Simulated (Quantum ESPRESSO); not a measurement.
# TePb (Fm-3m): from the cell to the phonon bands

How does TePb (Fm-3m) vibrate, and is this structure a minimum?

Calculated with Quantum ESPRESSO 7.5; DFT LDA, scalar-relativistic, plane waves, GBRV ultrasoft pseudopotentials.

The experiments to compare with:

For PbTe, rocksalt (melt-grown single-crystal fragment, about 42 um across, 125 K), “Correlated local dipoles in PbTe” (2017, arxiv:1709.02863) gives, by single-crystal x-ray diffraction: lattice constant a (cubic lattice constant a at 125 K) 6.4397 ± 0.0001 Å.

“Lattice Properties of PbX (X = S, Se, Te): Experimental Studies and ab initio Calculations Including Spin-Orbit Effects” (2008, arxiv:0808.3152) quotes from earlier work for PbTe, rock salt (bulk crystal, 300 K): infrared mode (TO at Gamma) 32 cm⁻¹ [soft, strongly temperature-dependent mode (18 cm-1 at 5 K); room-temperature value not …].

Report form: the programs' logs are mostly left out.

## Step 1: Starting point

The structure is cubic, space group Fm-3m (No. 225). Conventional cell: a = 6.462 Å, b = 6.462 Å, c = 6.462 Å, α = 90.00°, β = 90.00°, γ = 90.00°. Nearest to Te lie 6 Pb at 3.23 Å. Nearest to Pb lie 6 Te at 3.23 Å. Farther neighbours and most contacts between anions are not listed.

## Step 2: A first look

A cheap run with smearing and empty bands tells whether the crystal has a gap, which decides between fixed occupations and smearing later on.

Input file probe.in:

```
 &control
    calculation='scf',
    prefix='x',
    outdir='./tmp',
    pseudo_dir='./pseudo',
    tprnfor=.true.,
    tstress=.true.,
    verbosity='high',
 /
 &system
    ibrav=2,
    celldm(1)=12.21141022,
    nat=2,
    ntyp=2,
    ecutwfc=40.0,
    ecutrho=240.0,
    occupations='smearing',
    smearing='gaussian',
    degauss=0.01,
 /
 &electrons
    conv_thr=1.0d-07,
    mixing_beta=0.7,
    electron_maxstep=100,
 /
ATOMIC_SPECIES
 Te    127.6000  Te.upf
 Pb    207.2000  Pb.upf
ATOMIC_POSITIONS crystal
 Te     0.500000000   0.500000000   0.500000000
 Pb     0.000000000   0.000000000   0.000000000
K_POINTS automatic
 6 6 6 0 0 0
```

The run is started by

```bash
OMP_NUM_THREADS=1 mpirun -n 4 pw.x -nk 4 -in probe.in > probe.out
```

Wall time 3.4 s (4 MPI ranks of Arm Neoverse V1, shared host); 13 s of CPU time.

This step gave:

- volume per atom: 33.73 Å³
- pressure: -1.832 GPa
- gap on the k-mesh: 0.6235 eV

A gap of 0.62 eV opens on this mesh, so the crystal is taken as an insulator; the start stands at -1.8 GPa.

## Step 3: Relaxing the cell and atoms

The relaxation runs at a cutoff a fifth above that of the response, since stress converges more slowly with the basis than frequencies do. Forces and stress are brought to rest with tight thresholds.

Input file relax.in:

```
 &control
    calculation='vc-relax',
    prefix='x',
    outdir='./tmp',
    pseudo_dir='./pseudo',
    tprnfor=.true.,
    tstress=.true.,
    forc_conv_thr=2.0d-05,
    etot_conv_thr=1.0d-07,
    nstep=40,
 /
 &system
    ibrav=2,
    celldm(1)=12.21141022,
    nat=2,
    ntyp=2,
    ecutwfc=48,
    ecutrho=288.0,
    occupations='fixed',
    nbnd=12,
 /
 &electrons
    conv_thr=1.0d-11,
    mixing_beta=0.7,
    electron_maxstep=100,
 /
 &ions
 /
 &cell
    press_conv_thr=0.2,
 /
ATOMIC_SPECIES
 Te    127.6000  Te.upf
 Pb    207.2000  Pb.upf
ATOMIC_POSITIONS crystal
 Te     0.500000000   0.500000000   0.500000000
 Pb     0.000000000   0.000000000   0.000000000
K_POINTS automatic
 8 8 8 0 0 0
```

The run is started by

```bash
OMP_NUM_THREADS=1 mpirun -n 4 pw.x -nk 4 -in relax.in > relax.out
```

The job ended after 50 s (4 MPI ranks).

Step by step:

| step | energy less that of the first step (eV) | largest force (eV/Å) | pressure (GPa) | volume (Å³) |
| --- | --- | --- | --- | --- |
| 1 | 0.0000 | 0.0000 | -1.87 | 67.46 |
| 2 | -0.0066 | 0.0000 | -1.47 | 66.82 |
| 3 | -0.0135 | 0.0000 | -0.84 | 65.86 |
| 4 | -0.0164 | 0.0000 | 0.05 | 64.65 |
| 5 | -0.0164 | 0.0000 | 0.00 | 64.72 |
| 6 | -0.0164 | 0.0000 | 0.00 | 64.72 |
| 7 | -0.0158 | 0.0000 | -0.01 | 64.72 |

```
conventional cell, symmetrised  before  after  change
                         a (Å)   6.462  6.373  -1.4 %
                         b (Å)   6.462  6.373  -1.4 %
                         c (Å)   6.462  6.373  -1.4 %
              volume (Å³/atom)   33.73  32.36  -4.1 %
```

Final coordinates:

```xyz
2
Lattice="-3.1866 0.0000 3.1866 0.0000 3.1866 3.1866 -3.1866 3.1866 0.0000" Properties=species:S:1:pos:R:3 pbc="T T T"
Te   -3.1866    3.1866    3.1866
Pb    0.0000    0.0000    0.0000
```

The last row of the table of steps is pw.x's closing run on a basis chosen anew for the final cell, so its energy can jump.

Read from the output:

```
volume per atom   : 32.36 Å³
pressure          : -0.009 GPa
gap on the k-mesh : 0.5297 eV
```

The volume changes by -4.1 % from the cell with which this run began.

## Step 4: Self-consistent run for the response

Perturbation theory inherits every error of the wavefunctions, so the threshold is set near the limit of the arithmetic. With a gap, occupations are fixed, which also allows the response to an electric field.

Input file scf.in:

```
 &control
    calculation='scf',
    prefix='x',
    outdir='./tmp',
    pseudo_dir='./pseudo',
    tprnfor=.true.,
    tstress=.true.,
 /
 &system
    ibrav=2,
    celldm(1)=12.04355227,
    nat=2,
    ntyp=2,
    ecutwfc=40.0,
    ecutrho=240.0,
    occupations='fixed',
    nbnd=12,
 /
 &electrons
    conv_thr=1.0d-12,
    mixing_beta=0.7,
    electron_maxstep=100,
 /
ATOMIC_SPECIES
 Te    127.6000  Te.upf
 Pb    207.2000  Pb.upf
ATOMIC_POSITIONS crystal
 Te     0.500000000   0.500000000   0.500000000
 Pb     0.000000000   0.000000000   0.000000000
K_POINTS automatic
 8 8 8 0 0 0
```

The run is started by

```bash
OMP_NUM_THREADS=1 mpirun -n 4 pw.x -nk 4 -in scf.in > scf.out
```

It took 9.3 s on 4 MPI ranks.

Numbers from this step:

```
pressure          : 0.02 GPa
gap on the k-mesh : 0.5296 eV
```

The cell stands at 0.02 GPa, close enough for phonons.

## Step 5: Linear response on the mesh

Linear response treats each wavevector in the unit cell, with no supercell; the 4×4×4 mesh fixes the range of the force constants to be had.

Input file ph.in:

```
phonons
 &inputph
    prefix='x',
    outdir='./tmp',
    fildyn='x.dyn',
    tr2_ph=1.0d-18,
    epsil=.true.,
    ldisp=.true.,
    nq1=4,
    nq2=4,
    nq3=4,
 /
```

The run is started by

```bash
OMP_NUM_THREADS=1 mpirun -n 4 ph.x -nk 4 -in ph.in > ph.out
```

The job ended after 49 min (4 MPI ranks).

Read from the output:

```
miss of the charge sum rule                                        : 0.06934 e
largest acoustic frequency at the zone centre before the sum rule  : -4.75 cm⁻¹
highest optical zone-centre mode (no LO-TO term)                   : 42.66 cm⁻¹
lowest optical zone-centre mode                                    : 42.66 cm⁻¹
mean high-frequency dielectric constant                            : 36.66
largest Born charge in size (third of the trace)                   : 5.999 e
lowest mode on the q mesh (acoustic ones at the zone centre apart) : 22.32 cm⁻¹
```

Frequencies (cm⁻¹) at each irreducible wavevector; negative means imaginary. Frequencies by wavevector:

```csv
q (fractions),star,mode 1,mode 2,mode 3,mode 4,mode 5,mode 6
0 0 0,1,-4.75,-4.75,-4.75,42.66,42.66,42.66
0 0 0.25,8,40.45,40.45,57.72,93.35,93.35,121.1
0 0 -0.5,4,60.08,60.08,92.91,100.7,100.7,109.7
0 0.25 0.25,6,22.32,22.32,71.57,71.57,73.27,102.6
0 0.25 -0.5,24,43.68,45.97,60.55,91.01,96.42,104.5
0 0.25 -0.25,12,31.63,57,80.5,82.79,97.72,106.4
0 -0.5 -0.5,3,24.09,24.09,32.55,77.39,77.39,84.49
0.25 -0.5 -0.25,6,33.45,33.45,68.25,83.61,83.61,100.7
```

Born charge (rows field, columns displacement), before the sum rule (e), principal values of the symmetric part by kind of site:

| atom | atoms with these values | low | middle | high | mean |
| --- | --- | --- | --- | --- | --- |
| Te1 | 1 | -6.00 | -6.00 | -6.00 | -6.00 |
| Pb2 | 1 | 5.93 | 5.93 | 5.93 | 5.93 |

In full for Te1:

```
-6.00  0.00  0.00
 0.00 -6.00  0.00
 0.00  0.00 -6.00
```

High-frequency dielectric tensor:

```
36.66  0.00  0.00
 0.00 36.66  0.00
 0.00  0.00 36.66
```

The acoustic modes at Γ come out as far as 4.8 cm⁻¹ from zero, where they should vanish, a small numerical error; the Born charges miss their sum rule by 0.069 e, too much: mesh or cutoff is short for the field response.

## Step 6: Force constants in real space

The dynamical matrices of the mesh are Fourier-transformed to force constants in real space, after the long-range dipole part is taken out.

Input file q2r.in:

```
 &input
    fildyn='x.dyn',
    zasr='crystal',
    flfrc='x.fc',
 /
```

The run is started by

```bash
q2r.x < q2r.in > q2r.out
```

It took 0.46 s on 1 thread.

## Step 7: Dispersion

From the force constants any wavevector is cheap; points of the mesh come back as solved, but for the sum rule and, in polar crystals, the LO-TO term at Γ; the rest is interpolation.

Input file matdyn.in:

```
 &input
    asr='crystal',
    flfrc='x.fc',
    flfrq='x.freq',
    flvec='x.modes',
    q_in_band_form=.true.,
    q_in_cryst_coord=.true.,
 /
8
  0.0000000   0.0000000   0.0000000  12  ! GAMMA
 -0.0000000   0.5000000   0.5000000  12  ! X
 -0.0000000   0.6250000   0.3750000   1  ! U
 -0.3750000   0.3750000   0.0000000  12  ! K
  0.0000000   0.0000000   0.0000000  12  ! GAMMA
  0.0000000   0.5000000  -0.0000000  12  ! L
 -0.2500000   0.5000000   0.2500000  12  ! W
 -0.0000000   0.5000000   0.5000000   1  ! X
```

The run is started by

```bash
matdyn.x -in matdyn.in > matdyn.out
```

Elapsed: 0.47 s, on 1 thread.

Numbers from this step:

| Quantity | Value |
| --- | --- |
| lowest frequency on the path | 0 cm⁻¹ |

Matdyn.x, sum rule crystal. Phonon branches along the path, in cm⁻¹:

| point | branch 1 | branch 2 | branch 3 | branch 4 | branch 5 | branch 6 |
| --- | --- | --- | --- | --- | --- | --- |
| Γ | 0 | 0 | 0 | 43 | 43 | 106 |
| halfway | 22 | 22 | 72 | 72 | 73 | 103 |
| X | 24 | 24 | 33 | 77 | 77 | 84 |
| halfway | 29 | 35 | 36 | 82 | 85 | 88 |
| U | 39 | 40 | 54 | 83 | 91 | 104 |
| jump to K | 39 | 40 | 54 | 83 | 91 | 104 |
| halfway | 28 | 51 | 70 | 82 | 97 | 115 |
| Γ | 0 | 0 | 0 | 43 | 43 | 106 |
| halfway | 40 | 40 | 58 | 93 | 93 | 121 |
| L | 60 | 60 | 93 | 101 | 101 | 110 |
| halfway | 46 | 50 | 74 | 94 | 99 | 106 |
| W | 33 | 33 | 68 | 84 | 84 | 101 |
| halfway | 30 | 36 | 46 | 83 | 84 | 95 |
| X | 24 | 24 | 33 | 77 | 77 | 84 |

All branches are real along the path.

## Step 8: Sums over the zone

Sums over the zone need many more wavevectors than were solved, so the interpolation is sampled on a dense mesh.

Input file matdyn.in:

```
 &input
    asr='crystal',
    flfrc='x.fc',
    dos=.true.,
    fldos='x.dos',
    nk1=12,
    nk2=12,
    nk3=12,
    deltaE=0.3,
 /
```

The run is started by

```bash
matdyn.x -in matdyn.in > matdyn.out
```

Run time: 2.2 s. Hardware: 1 thread.

This step gave:

- share of modes beyond 3i cm⁻¹ on the dense interpolated mesh: 0
- zero-point energy per atom: 13.37 meV
- heat capacity at 300 K: 24.66 J/(mol atoms K)
- vibrational entropy at 300 K: 53.73 J/(mol atoms K)

The phonon density of states has structure finer than the step of the table below, so its rows give means over 5 cm⁻¹, whole bins alone (the curve runs from 0 to 121 cm⁻¹). Peaks (cm⁻¹: height): total 37.8: 0.109, 84.0: 0.129, 99.0: 0.133, 106.8: 0.0823; Pb 37.8: 0.0898, 69.6: 0.0419, 84.0: 0.0324; Te 37.2: 0.0198, 84.0: 0.0962, 99.0: 0.114, 106.8: 0.0736.

Tetrahedra. Table of phonon density of states by wavenumber; means over each step; values in 1/cm⁻¹/cell:

```
wavenumber (cm⁻¹)    total       Pb       Te
                5   6.7e-5   4.4e-5   2.3e-5
               10   2.6e-4   1.7e-4   8.1e-5
               15  0.00139   9.9e-4   4.0e-4
               20  0.00475  0.00352  0.00122
               25   0.0184   0.0141  0.00430
               30   0.0516   0.0405   0.0111
               35   0.0891   0.0718   0.0174
               40   0.0879   0.0731   0.0148
               45   0.0636   0.0544  0.00924
               50   0.0587   0.0515  0.00720
               55   0.0583   0.0518  0.00652
               60   0.0304   0.0239  0.00651
               65   0.0354   0.0257  0.00976
               70   0.0518   0.0364   0.0154
               75   0.0528   0.0306   0.0222
               80   0.0599   0.0217   0.0381
               85    0.105   0.0265   0.0783
               90   0.0795   0.0173   0.0622
               95   0.0930   0.0172   0.0758
              100    0.109   0.0153   0.0940
              105   0.0645  0.00697   0.0575
              110   0.0468  0.00662   0.0401
              115   0.0307  0.00780   0.0229
```

Harmonic thermodynamic functions per atom, summed over the density of states scaled to three modes an atom; melting is ignored. Thermodynamic functions:

| T (K) | F_vib (meV/atom) | S (J/mol-atom/K) | C_V (J/mol-atom/K) |
| --- | --- | --- | --- |
| 0 | 13.37 | 0 | 0 |
| 50 | 10.8 | 13.23 | 17.46 |
| 100 | 0.01 | 27.39 | 22.62 |
| 200 | -37.75 | 43.78 | 24.32 |
| 300 | -88.62 | 53.73 | 24.66 |
| 400 | -148.2 | 60.84 | 24.79 |
| 500 | -214.2 | 66.38 | 24.84 |
| 600 | -285.4 | 70.91 | 24.87 |
| 700 | -360.9 | 74.75 | 24.89 |
| 800 | -440.2 | 78.07 | 24.9 |
| 900 | -522.6 | 81 | 24.91 |
| 1000 | -608 | 83.63 | 24.92 |

At 300 K the heat capacity has reached 99 % of the Dulong-Petit value.

## Step 9: Modes with the sum rule

A rigid shift of the crystal must cost nothing, but grids and finite bases break this; the acoustic sum rule is imposed before the matrix is diagonalised again. With Born charges the intensities follow, and the static dielectric tensor.

Input file dynmat.in:

```
 &input
    fildyn='x.dyn1',
    asr='simple',
    fileig='dynmat.eig',
    lperm=.true.,
 /
```

The run is started by

```bash
dynmat.x -in dynmat.in > dynmat.out
```

It took 0.45 s on 1 thread.

Numbers from this step:

- highest optical zone-centre mode (no LO-TO term): 42.91 cm⁻¹
- lowest optical zone-centre mode: 42.91 cm⁻¹
- mean static dielectric constant: 222.7

Unit eigenvectors of the mass-weighted matrix after the sum rule; no LO-TO term. Modes at Γ, with each element's share of the kinetic energy:

```
mode  frequency (cm⁻¹)  symmetry  Te %  Pb %
   1               0.0  acoustic    38    62
   2               0.0  acoustic    38    62
   3               0.0  acoustic    38    62
   4              42.9       T1u    62    38
   5              42.9       T1u    62    38
   6              42.9       T1u    62    38
```

Displacements in mode 6 (42.9 cm⁻¹), the largest set to 1:
```
Te1  0.00  0.00  1.00
Pb2  0.00  0.00 -0.62
```

Degenerate modes summed, no LO-TO term. Lines of the infrared spectrum (strongest = 100):

```
position (cm⁻¹)  lines merged  label  IR intensity, relative
             43             3    T1u                     100
```

Static dielectric tensor (ions relaxed, fixed cell):

```
222.7   0.0   0.0
  0.0 222.7   0.0
  0.0   0.0 222.7
```

The rule moves no optical mode by more than 0.3 cm⁻¹.

## Step 10: Sum rules set otherwise: a sum rule for molecules or wires on a crystal

This rule also removes rotations, which suits molecules and not a crystal; it is tried to see the harm.

Input file dynmat.in:

```
 &input
    fildyn='x.dyn1',
    asr='zero-dim',
    fileig='dynmat.eig',
    lperm=.true.,
 /
```

The run is started by

```bash
dynmat.x -in dynmat.in > dynmat.out
```

Elapsed: 0.45 s, on 1 thread.

The run ended normally, but on settings that are not sound.

The fault: a sum rule for molecules or wires on a crystal; 2 optical modes are projected out to zero frequency, as if they were rotations, and the static dielectric tensor is spoilt.

For a crystal the rule has to be 'simple' or 'crystal'.

Zone-centre frequencies as printed; negative means imaginary. Modes:

| mode | frequency (cm⁻¹) |
| --- | --- |
| 1 | 0 |
| 2 | 0 |
| 3 | 0 |
| 4 | 0 |
| 5 | 0 |
| 6 | 42.63 |

## Step 11: Modes along a direction of q (1 0 0)

A longitudinal polar mode sets up a macroscopic field that stiffens it; the term hangs on the direction from which q goes to zero.

Input file dynmat.in:

```
 &input
    fildyn='x.dyn1',
    asr='simple',
    fileig='dynmat.eig',
    q(1)=1.0,
    q(2)=0.0,
    q(3)=0.0,
 /
```

The run is started by

```bash
dynmat.x -in dynmat.in > dynmat.out
```

It took 0.45 s on 1 thread.

Read from the output:

| Item | Value |
| --- | --- |
| highest mode moved by the LO-TO term | 105.8 cm⁻¹ |

Zone-centre frequencies as printed; negative means imaginary. Modes:

| mode | frequency (cm⁻¹) |
| --- | --- |
| 1 | 0 |
| 2 | 0 |
| 3 | 0 |
| 4 | 42.91 |
| 5 | 42.91 |
| 6 | 105.8 |

The field moves one mode, from 43 to 106 cm⁻¹; the others stay.

## Step 12: The dispersion under another sum rule (asr no)

The sum rule corrects the force constants themselves, so it can shift branches at any wavevector, low ones most.

Input file matdyn.in:

```
 &input
    asr='no',
    flfrc='x.fc',
    flfrq='x.freq',
    flvec='x.modes',
    q_in_band_form=.true.,
    q_in_cryst_coord=.true.,
 /
8
  0.0000000   0.0000000   0.0000000   8  ! GAMMA
 -0.0000000   0.5000000   0.5000000   8  ! X
 -0.0000000   0.6250000   0.3750000   1  ! U
 -0.3750000   0.3750000   0.0000000   8  ! K
  0.0000000   0.0000000   0.0000000   8  ! GAMMA
  0.0000000   0.5000000  -0.0000000   8  ! L
 -0.2500000   0.5000000   0.2500000   8  ! W
 -0.0000000   0.5000000   0.5000000   1  ! X
```

The run is started by

```bash
matdyn.x -in matdyn.in > matdyn.out
```

Run time: 0.46 s. Hardware: 1 thread.

Read from the output:

| Quantity | Value |
| --- | --- |
| lowest frequency on the path | -4.747 cm⁻¹ |

Matdyn.x, sum rule no. Phonon branches along the path, in cm⁻¹:

| point | branch 1 | branch 2 | branch 3 | branch 4 | branch 5 | branch 6 |
| --- | --- | --- | --- | --- | --- | --- |
| Γ | -5 | -5 | -5 | 43 | 43 | 106 |
| halfway | 22 | 22 | 72 | 72 | 73 | 103 |
| X | 24 | 24 | 33 | 77 | 77 | 84 |
| halfway | 29 | 35 | 36 | 82 | 85 | 88 |
| U | 39 | 40 | 54 | 83 | 91 | 104 |
| jump to K | 39 | 40 | 54 | 83 | 91 | 104 |
| halfway | 28 | 51 | 70 | 82 | 97 | 115 |
| Γ | -5 | -5 | -5 | 43 | 43 | 106 |
| halfway | 40 | 40 | 58 | 93 | 93 | 121 |
| L | 60 | 60 | 93 | 101 | 101 | 110 |
| halfway | 46 | 50 | 74 | 94 | 99 | 106 |
| W | 33 | 33 | 68 | 84 | 84 | 101 |
| halfway | 30 | 36 | 46 | 83 | 84 | 95 |
| X | 24 | 24 | 33 | 77 | 77 | 84 |

At the labelled points the branches move by no more than 4.8 cm⁻¹.

## Step 13: Outcome

```
space group after relaxation                                                            : Fm-3m
volume per atom                                                                         : 32.4 Å³
gap on the k-mesh                                                                       : 0.530 eV
highest optical zone-centre mode (no LO-TO term)                                        : 42.9 cm⁻¹
highest mode moved by the LO-TO term (probably not converged in the k mesh)             : 105.8 cm⁻¹
mean high-frequency dielectric constant (probably not converged in the k mesh)          : 36.7
largest Born charge in size (third of the trace) (probably not converged in the k mesh) : 6.00 e
mean static dielectric constant (probably not converged in the k mesh)                  : 222.7
q mesh                                                                                  : 4×4×4
lowest mode on the q mesh (acoustic ones at the zone centre apart)                      : 22.3 cm⁻¹
zero-point energy per atom                                                              : 13.4 meV
heat capacity at 300 K                                                                  : 24.7 J/(mol atoms K)
vibrational entropy at 300 K                                                            : 53.7 J/(mol atoms K)
imaginary modes on the q mesh                                                           : none
```

TePb (Fm-3m) is dynamically stable on the 4×4×4 mesh; its spectrum reaches 122 cm⁻¹. At the LDA level the optical modes of TePb (Fm-3m) at the zone centre (no LO-TO term) lie at 43 cm⁻¹. Along the directions run, the highest mode that the macroscopic field moves lies at 106 cm⁻¹. Lattice motion raises the mean dielectric constant from 36.66 to 222.7. The Born charges miss their sum rule by 0.069 e, a sign that the k mesh or the cutoff is short for the field response. ε∞, the Born charges and what follows from them are probably not converged in the k mesh. The Lyddane-Sachs-Teller relation holds: (ωLO/ωTO)² is 6.07 and ε₀/ε∞ is 6.07. These are harmonic frequencies at zero temperature: anharmonic shifts and linewidths and thermal expansion are left out. Spin-orbit coupling is left out, which can matter for the heavy elements here.

Computed beside measured:

```
                         quantity  measured  LDA GBRV ultrasoft, Quantum ESPRESSO
           lattice constant a (Å)    6.4397                        6.373 (-1.0 %)
infrared mode, TO at Gamma (cm⁻¹)        32                          43 (+34.1 %)
```

Measured values from arxiv:1709.02863 (2017) and arxiv:0808.3152 (2008).

How well it matches: The lattice constant a is off by -1.0 %: fair agreement. The infrared mode is off by +34.1 %: a clear miss. The grades are ours: good and fair within 0.7 and 1.5 % for the lattice constant a and 3 and 7 % for the infrared mode. Zero-point motion and thermal expansion (measured at up to 300 K) are not in the computed lattice constants and infrared mode. Limits of convergence are named above.

[Host names and launcher messages were left out of these logs when they were recorded.]

[Logs are printed without paths, hosts, clocks, repeated set-up lines and the standing remarks that a program may print on its own settings, such as how far it seeks lower states.]

[Hosts, paths, dates, database ids (printed as entryN), source tags and the programs' standing remarks are cut or masked in the printed files.]
